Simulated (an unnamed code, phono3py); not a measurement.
# Heat carried by phonons in SiC (Moissanite 3C, F-43m)

Aim: the lattice thermal conductivity of SiC (Moissanite 3C) against temperature, and which phonons carry it.

Experimental results on record:
- thermal conductivity 360 W/m/K near room temperature (given in “Combining the AFLOW GIBBS and Elastic Libraries to efficiently and robustly screen thermo-mechanical properties of solids”, 2017, arXiv:1611.05714)

Main program and level: unnamed code; DFT LDA, scalar-relativistic, plane waves, PAW.

Most raw output is cut from this account.

**1. Starting point**

It takes space group F-43m (No. 216, cubic). The conventional cell has a = 4.358 Å, b = 4.358 Å, c = 4.358 Å, α = 90.00°, β = 90.00°, γ = 90.00°. Nearest to Si lie 4 C at 1.89 Å. Nearest to C lie 4 Si at 1.89 Å. Farther neighbours are not listed.

As a file:

```cif
data_structure
_symmetry_space_group_name_H-M 'F-43m'
_symmetry_Int_Tables_number 216
_cell_length_a 4.3580
_cell_length_b 4.3580
_cell_length_c 4.3580
_cell_angle_alpha 90.000
_cell_angle_beta 90.000
_cell_angle_gamma 90.000
_cell_volume 82.77
loop_
_atom_site_label
_atom_site_type_symbol
_atom_site_symmetry_multiplicity
_atom_site_Wyckoff_symbol
_atom_site_fract_x
_atom_site_fract_y
_atom_site_fract_z
_atom_site_occupancy
Si1 Si 4 a 0.00000 0.00000 0.00000 1
C1 C 4 d 0.25000 0.25000 0.75000 1
```

**2. A first coarse run**

Before spending time, one coarse run tells the gap and the pressure of the starting cell.

Contents of input.yaml:

```yaml
crystal:
  lattice:
    - [0.0, 2.179, 2.179]
    - [2.179, 0.0, 2.179]
    - [2.179, 2.179, 0.0]
  atoms:
    - { symbol: Si, position: [0.0, 0.0, 0.0] }
    - { symbol: C, position: [0.25, 0.25, 0.25] }
kpoints:
  mp_grid: { grid: [8, 8, 8] }
hamiltonian:
  xc: lda
scf:
  occupations: { method: gaussian, width: 0.1 }
output:
  forces: true
  stress: true
  eigenvalues: true
```

Launch:

```bash
> dft run input.yaml --threads 16 --pin off --max-ram 30720MiB --backend cpu --events-out ev --progress --plain --runs-dir out
```

Wall time 0.28 s (16 threads of Arm Neoverse V2, shared host); peak memory 0.27 GiB.

Numbers from this step:

| Item | Value |
| --- | --- |
| pressure | -4.427 GPa |
| gap on the k-mesh | 1.316 eV |
| volume per atom | 10.35 Å³ |

The start is under -4.4 GPa at this level and looks like an insulator or semiconductor on this mesh.

**3. Finding the static equilibrium**

The vibrations must be taken about the equilibrium of this functional, not about the starting cell, so the structure is relaxed.

input.yaml, the sections that differ from step 2:

```yaml
kpoints:
  mp_grid: { grid: [10, 10, 10] }
scf:
  occupations: { method: gaussian, width: 0.02 }
relax:
  adjacent_minimum: "off"
  f_tol: 0.005
  max_steps: 80
  cell: { stress_tol: 0.05 }
# crystal, hamiltonian, output: as in step 2
```

It took 1.5 s on 16 threads; peak memory 0.33 GiB.

The steps of the relaxation:

| step | energy less that of the first step (eV) | largest force component (eV/Å) | pressure (GPa) | volume (Å³) |
| --- | --- | --- | --- | --- |
| 1 | 0.0000 | 0.0000 | -4.42 | 20.69 |
| 2 | -0.0050 | 0.0000 | -2.09 | 20.47 |
| 3 | -0.0067 | 0.0000 | 0.06 | 20.28 |
| 4 | -0.0067 | 0.0000 | 0.00 | 20.29 |
| 5* | -0.0057 | 0.0000 | -0.08 | 20.29 |
| 6 | -0.0057 | 0.0000 | 0.00 | 20.28 |
| 7* | -0.0057 | 0.0000 | 0.00 | 20.28 |

Relaxation steps marked * repeat the geometry before them on a plane-wave basis chosen anew for their cell, so energy and pressure can jump there.

Forces are held to the 24 operations that the run works with; a distortion that breaks them can't arise in this run.

| conventional cell, symmetrised | before | after | change |
| --- | --- | --- | --- |
| a (Å) | 4.358 | 4.329 | -0.7 % |
| b (Å) | 4.358 | 4.329 | -0.7 % |
| c (Å) | 4.358 | 4.329 | -0.7 % |
| volume (Å³/atom) | 10.35 | 10.14 | -2.0 % |

Final coordinates:

```
Si C
1.0
     0.00000    2.16448    2.16448
     2.16448    0.00000    2.16448
     2.16448    2.16448    0.00000
Si C
1 1
Cartesian
  0.0000 0.0000 0.0000
  1.0822 1.0822 1.0822
```

Numbers from this step:

```
pressure          : 2.15e-4 GPa
gap on the k-mesh : 1.300 eV
volume per atom   : 10.14 Å³
```

The relaxation ends with a pressure of 0.00 GPa.

**4. Relaxing to small residual forces and stress**

The thresholds are tightened for a last relaxation ahead of the phonons, and where mesh or smearing change with them the cell follows.

Contents of input.yaml:

```yaml
crystal:
  lattice:
    - [0.0, 2.1644841273, 2.1644841273]
    - [2.1644841273, 0.0, 2.1644841273]
    - [2.1644841273, 2.1644841273, 0.0]
  atoms:
    - { symbol: Si, position: [0.0, 0.0, 0.0] }
    - { symbol: C, position: [0.25, 0.25, 0.25] }
kpoints:
  mp_grid: { grid: [12, 12, 12] }
hamiltonian:
  xc: lda
scf:
  occupations: { method: fixed }
output:
  forces: true
  stress: true
  eigenvalues: true
relax:
  adjacent_minimum: "off"
  f_tol: 0.001
  max_steps: 60
  cell: { stress_tol: 0.01 }
```

The job ended after 0.63 s (16 threads; peak memory 0.33 GiB; 4.4 s of CPU time).

Little changed from the start: no atom moved by 0.005 Å and no cell edge by 0.1 %.

Numbers from this step:

```yaml
pressure: 0.001571 GPa
gap_on_the_k_mesh: 1.301 eV
```

The residual pressure is 0.0016 GPa, small enough for phonons.

**5. Third-order constants on small settings**

A small supercell and a short cutoff cost little, and show how far such settings carry.

input.yaml, the sections that differ from step 4:

```yaml
kpoints:
  mp_grid: { grid: [9, 9, 9] }
output:
  eigenvalues: true
phonons:
  method: fd
  dielectric: true
  supercell: [3, 3, 3]
  temperatures: { t_max: 1000, t_step: 50 }
  qpath:
    path:
      - [[0.0, 0.0, 0.0], [-0.5, -0.5, 0.0], [-0.375, -0.375, 0.25]]
      - [[-0.375, 0.0, 0.375], [0.0, 0.0, 0.0], [0.0, 0.0, 0.5], [-0.5, -0.25, 0.25], [-0.5, -0.5, 0.0]]
    npoints: 10
  third_order: { supercell: [3, 3, 3], pair_cutoff: 2.024 }
  lattice_thermal_conductivity:
    qmesh: [15, 15, 15]
    temperatures: [100.0, 150.0, 200.0, 300.0, 400.0, 500.0, 600.0, 800.0]
    isotope_mass_variance:
      - { species: C, variance: 7.387e-05 }
      - { species: Si, variance: 0.0002007 }
# crystal, hamiltonian, scf: as in step 4
# relax: removed
```

The job ended after 4 min (16 threads; peak memory 4.9 GiB; 61 min of CPU time).

Numbers from this step:

| Item | Value |
| --- | --- |
| Γ frequencies | 0, 0, 0, 797.6, 797.6, 797.6 cm⁻¹ (negative: imaginary) |
| lowest frequency on the path | 0 cm⁻¹ |
| zero-point energy | 0.2219 eV/cell |
| point group | -43m |
| highest frequency | 973 cm⁻¹ |
| Debye temperature from the second moment | 1188 K |
| κ at 300 K (relaxation time) | 898.6 W/m/K |
| κ at 300 K (full solution) | 899.5 W/m/K |
| dipole term | run |
| mean free path at half of κ | 2900 nm |
| share of κ above the three lowest branches | 0.001 |
| third-order blocks | 26 |
| periodic aliases dropped | 0 |
| largest relative sum-rule correction | 0.07095 |
| displaced cells, third order | 36 |

W/m/K. Kappa, by row:

| T (K) | RTA xx | RTA yy | RTA zz | full xx | full yy | full zz | coherence part xx | coherence part yy | coherence part zz | ending | iterations | least Ritz value |
| --- | --- | --- | --- | --- | --- | --- | --- | --- | --- | --- | --- | --- |
| 100 | 5837 | 5837 | 5837 | 5765 | 5765 | 5765 | 0.001625 | 0.001625 | 0.001625 | converged | 5 | 0.913 |
| 150 | 3234 | 3234 | 3234 | 3196 | 3196 | 3196 | 0.005226 | 0.005226 | 0.005226 | converged | 5 | 0.86 |
| 200 | 1882 | 1882 | 1882 | 1867 | 1867 | 1867 | 0.0126 | 0.0126 | 0.0126 | converged | 5 | 0.842 |
| 300 | 898.6 | 898.6 | 898.6 | 899.5 | 899.5 | 899.5 | 0.03458 | 0.03458 | 0.03458 | converged | 6 | 0.812 |
| 400 | 573.8 | 573.8 | 573.8 | 577.8 | 577.8 | 577.8 | 0.05796 | 0.05796 | 0.05796 | converged | 6 | 0.796 |
| 500 | 422.4 | 422.4 | 422.4 | 427.1 | 427.1 | 427.1 | 0.07932 | 0.07932 | 0.07932 | converged | 6 | 0.786 |
| 600 | 335.9 | 335.9 | 335.9 | 340.5 | 340.5 | 340.5 | 0.09838 | 0.09838 | 0.09838 | converged | 6 | 0.78 |
| 800 | 240.4 | 240.4 | 240.4 | 244.5 | 244.5 | 244.5 | 0.1308 | 0.1308 | 0.1308 | converged | 6 | 0.773 |

This rung gives 899 W/(m K) at 300 K by relaxation time, but with 54 atoms, 1 neighbour distance inside the cutoff and a 15×15×15 mesh it is a test, not the conductivity of the crystal.

**6. Anharmonic force constants and conductivity, k-mesh 12×12×12, pair cutoff 3.211 Å**

Pairs of atoms inside the cutoff are displaced in a supercell, the forces give the cubic constants, and these give the three-phonon rates of the Boltzmann equation.

input.yaml, the sections that differ from step 5:

```yaml
kpoints:
  mp_grid: { grid: [12, 12, 12] }
phonons:
  method: fd
  dielectric: true
  qmesh: [6, 6, 6]
  temperatures: { t_max: 1000, t_step: 50 }
  qpath:
    path:
      - [[0.0, 0.0, 0.0], [-0.5, -0.5, 0.0], [-0.375, -0.375, 0.25]]
      - [[-0.375, 0.0, 0.375], [0.0, 0.0, 0.0], [0.0, 0.0, 0.5], [-0.5, -0.25, 0.25], [-0.5, -0.5, 0.0]]
    npoints: 10
  third_order: { supercell: [3, 3, 3], pair_cutoff: 3.211 }
  lattice_thermal_conductivity:
    qmesh: [25, 25, 25]
    temperatures: [100.0, 150.0, 200.0, 300.0, 400.0, 500.0, 600.0, 800.0]
    isotope_mass_variance:
      - { species: C, variance: 7.387e-05 }
      - { species: Si, variance: 0.0002007 }
    solution: relaxation_time
# crystal, hamiltonian, scf, output: as in step 5
```

Wall time 27 min (16 threads); peak memory 6.9 GiB.

Numbers from this step:

| Property | Result |
| --- | --- |
| zero-point energy | 0.2224 eV/cell |
| highest frequency | 973.2 cm⁻¹ |
| Debye temperature from the second moment | 1189 K |
| κ at 300 K (relaxation time) | 518.4 W/m/K |
| mean free path at half of κ | 824 nm |
| third-order blocks | 266 |
| periodic aliases dropped | 24 |
| largest relative sum-rule correction | 0.1862 |
| displaced cells, third order | 92 |

LO-TO term included. The phonon branches at the labelled points (cm⁻¹):

| point | branch 1 | branch 2 | branch 3 | branch 4 | branch 5 | branch 6 |
| --- | --- | --- | --- | --- | --- | --- |
| Γ | 0 | 0 | 0 | 798 | 798 | 973 |
| halfway | 276 | 276 | 401 | 781 | 781 | 932 |
| X | 365 | 365 | 635 | 767 | 767 | 829 |
| halfway | 361 | 398 | 615 | 764 | 766 | 839 |
| U | 349 | 451 | 570 | 760 | 763 | 854 |
| jump to K | 349 | 451 | 570 | 760 | 763 | 854 |
| halfway | 233 | 319 | 417 | 773 | 792 | 912 |
| Γ | 0 | 0 | 0 | 798 | 798 | 973 |
| halfway | 198 | 198 | 405 | 783 | 783 | 925 |
| L | 260 | 260 | 616 | 772 | 772 | 839 |
| halfway | 329 | 393 | 559 | 765 | 776 | 858 |
| W | 402 | 462 | 538 | 743 | 778 | 859 |
| halfway | 384 | 404 | 596 | 754 | 773 | 845 |
| X | 365 | 365 | 635 | 767 | 767 | 829 |

Table of lattice thermal conductivity, RTA xx by temperature:

| temperature (K) | lattice thermal conductivity, RTA xx (W/m/K) |
| --- | --- |
| 100 | 3524 |
| 150 | 1721 |
| 200 | 1020 |
| 300 | 518 |
| 400 | 342 |
| 500 | 257 |
| 600 | 206 |
| 800 | 150 |

The modes has structure finer than the step of the table below, so its rows give means over 25 cm⁻¹, whole bins alone (the curve runs from -10 to 1010 cm⁻¹). Peaks (cm⁻¹: height): C 773.0: 0.0520, 862.9: 0.0206; Si 355.8: 0.0110, 542.0: 0.0105, 773.0: 0.0117, 862.9: 0.00223.

Phonopy on the run's constants, 21x21x21 mesh, Gaussian sigma 7.3 cm⁻¹. Table of modes by wavenumber; means over each step; values in 1/cm⁻¹/cell:

| wavenumber (cm⁻¹) | C | Si |
| --- | --- | --- |
| 25 | 3.4e-6 | 1.2e-5 |
| 50 | 3.1e-5 | 7.3e-5 |
| 75 | 6.4e-5 | 1.5e-4 |
| 100 | 1.2e-4 | 2.9e-4 |
| 125 | 2.0e-4 | 4.9e-4 |
| 150 | 2.8e-4 | 7.1e-4 |
| 175 | 4.2e-4 | 0.00109 |
| 200 | 6.1e-4 | 0.00167 |
| 225 | 9.0e-4 | 0.00255 |
| 250 | 0.00146 | 0.00436 |
| 275 | 0.00194 | 0.00620 |
| 300 | 0.00208 | 0.00727 |
| 325 | 0.00222 | 0.00870 |
| 350 | 0.00232 | 0.0104 |
| 375 | 0.00173 | 0.00890 |
| 400 | 0.00116 | 0.00632 |
| 425 | 0.00100 | 0.00576 |
| 450 | 9.0e-4 | 0.00547 |
| 475 | 5.6e-4 | 0.00263 |
| 500 | 5.9e-4 | 0.00306 |
| 525 | 7.0e-4 | 0.00634 |
| 550 | 6.0e-4 | 0.00947 |
| 575 | 2.5e-4 | 0.00488 |
| 600 | 7.6e-5 | 0.00231 |
| 625 | 1.2e-5 | 6.4e-4 |
| 650 | 0 | 3.0e-5 |
| 675 | 0 | 0 |
| 700 | 0 | 0 |
| 725 | 2.4e-4 | 1.2e-5 |
| 750 | 0.0121 | 0.00200 |
| 775 | 0.0432 | 0.00997 |
| 800 | 0.00972 | 0.00279 |
| 825 | 8.8e-4 | 5.2e-5 |
| 850 | 0.0131 | 0.00121 |
| 875 | 0.0114 | 0.00155 |
| 900 | 0.00434 | 0.00102 |
| 925 | 0.00280 | 8.8e-4 |
| 950 | 0.00164 | 6.2e-4 |
| 975 | 3.4e-4 | 1.4e-4 |

Distinct triplets, nearest first. Third order norms, by row:

| sites | side 1 (Å) | side 2 (Å) | side 3 (Å) | norm of the 27 components (eV/Å³) |
| --- | --- | --- | --- | --- |
| Si-Si-Si | 0 | 0 | 0 | 153.5 |
| C-C-C | 0 | 0 | 0 | 174.2 |
| Si-C-C | 0 | 1.87 | 1.87 | 72.31 |
| Si-C-Si | 0 | 1.87 | 1.87 | 70.94 |
| Si-Si-C | 1.87 | 1.87 | 3.06 | 2.01 |
| Si-C-C | 1.87 | 1.87 | 3.06 | 1.269 |
| Si-Si-Si | 0 | 3.06 | 3.06 | 3.46 |
| Si-Si-Si | 3.06 | 3.06 | 3.06 | 0.993 |
| Si-Si-Si | 3.06 | 3.06 | 3.06 | 0.285 |
| C-C-C | 0 | 3.06 | 3.06 | 2.829 |
| C-C-C | 3.06 | 3.06 | 3.06 | 0.386 |
| C-C-C | 3.06 | 3.06 | 3.06 | 0.375 |

Born charge (rows field, columns displacement) (e), principal values of the symmetric part by kind of site:

| atom | atoms with these values | low | middle | high | mean |
| --- | --- | --- | --- | --- | --- |
| Si1 | 1 | 2.73 | 2.73 | 2.73 | 2.73 |
| C2 | 1 | -2.73 | -2.73 | -2.73 | -2.73 |

In full for C2:

```
-2.73  0.00  0.00
 0.00 -2.73  0.00
 0.00  0.00 -2.73
```

RTA, 300 K. Kappa by branch, by row:

| branch (by rank) | mean frequency (THz) | mean rms speed (km/s) | median lifetime (ps) | share of kappa |
| --- | --- | --- | --- | --- |
| 1 | 9.05 | 3.73 | 23.4 | 0.427 |
| 2 | 10.58 | 5.13 | 13.9 | 0.331 |
| 3 | 15.15 | 5.09 | 5.07 | 0.241 |
| 4 | 23.06 | 0.68 | 2.1 | 0 |
| 5 | 23.38 | 0.6 | 2.03 | 0 |
| 6 | 26.33 | 1.7 | 2.34 | 0.001 |

The spectral kappa at 300 K, relaxation time (W/m/K/THz) by frequency; read off at these points:

| frequency (THz) | spectral kappa at 300 K, relaxation time (W/m/K/THz) |
| --- | --- |
| 0.2 | 0 |
| 1.2 | 60.2 |
| 2.2 | 102 |
| 3.2 | 42.8 |
| 4.2 | 75.4 |
| 5.2 | 46.9 |
| 5.8 | 62.0 |
| 6.2 | 36.7 |
| 7.2 | 31.5 |
| 8.2 | 57.1 |
| 9.2 | 38.9 |
| 10.2 | 26.6 |
| 11.2 | 18.3 |
| 12.2 | 9.65 |
| 13.2 | 5.48 |
| 14.2 | 3.30 |
| 15.2 | 2.95 |
| 16.2 | 2.84 |
| 17.2 | 2.05 |
| 18.2 | 0.475 |
| 19.2 | 0 |
| 20.2 | 0 |
| 21.2 | 0 |
| 22.2 | 0.0192 |
| 23.2 | 0.148 |
| 24.2 | 0 |
| 25.2 | 0.0779 |
| 26.2 | 0.265 |
| 27.2 | 0.169 |
| 28.2 | 0.0532 |
| 29.2 | 3.2e-4 |

Relaxation-time solution. The share of κ carried by shorter paths by mean free path:

| mean free path (nm) | 100 K | 300 K | 800 K |
| --- | --- | --- | --- |
| 1.47 | 0 | 0 | 0.001 |
| 3.16 | 0 | 0 | 0.005 |
| 4.64 | 0 | 0.001 | 0.01 |
| 10 | 0 | 0.002 | 0.043 |
| 14.7 | 0 | 0.003 | 0.087 |
| 31.6 | 0 | 0.019 | 0.192 |
| 46.4 | 0 | 0.048 | 0.296 |
| 100 | 0 | 0.124 | 0.47 |
| 147 | 0.001 | 0.207 | 0.518 |
| 316 | 0.01 | 0.376 | 0.671 |
| 464 | 0.019 | 0.427 | 0.76 |
| 1000 | 0.04 | 0.551 | 0.815 |
| 1470 | 0.053 | 0.662 | 0.828 |
| 3160 | 0.091 | 0.805 | 0.84 |
| 4640 | 0.12 | 0.822 | 0.868 |
| 10000 | 0.22 | 0.853 | 1 |
| 14700 | 0.311 | 0.853 | 1 |
| 31600 | 0.535 | 1 | 1 |
| 46400 | 0.593 | 1 | 1 |
| 1.0e5 | 0.745 | 1 | 1 |
| 1.5e5 | 0.827 | 1 | 1 |
| 3.2e5 | 1 | 1 | 1 |

(Part 1 of 2 ends here.)

[Logs are printed without paths, hosts, clocks, repeated set-up lines and the standing remarks that a program may print on its own settings, such as how far it seeks lower states.]

[Hosts, paths, dates, database ids (printed as entryN), source tags and the programs' standing remarks are cut or masked in the printed files.]

[A step with changed settings may run another functional than the one named; its input shows which.]
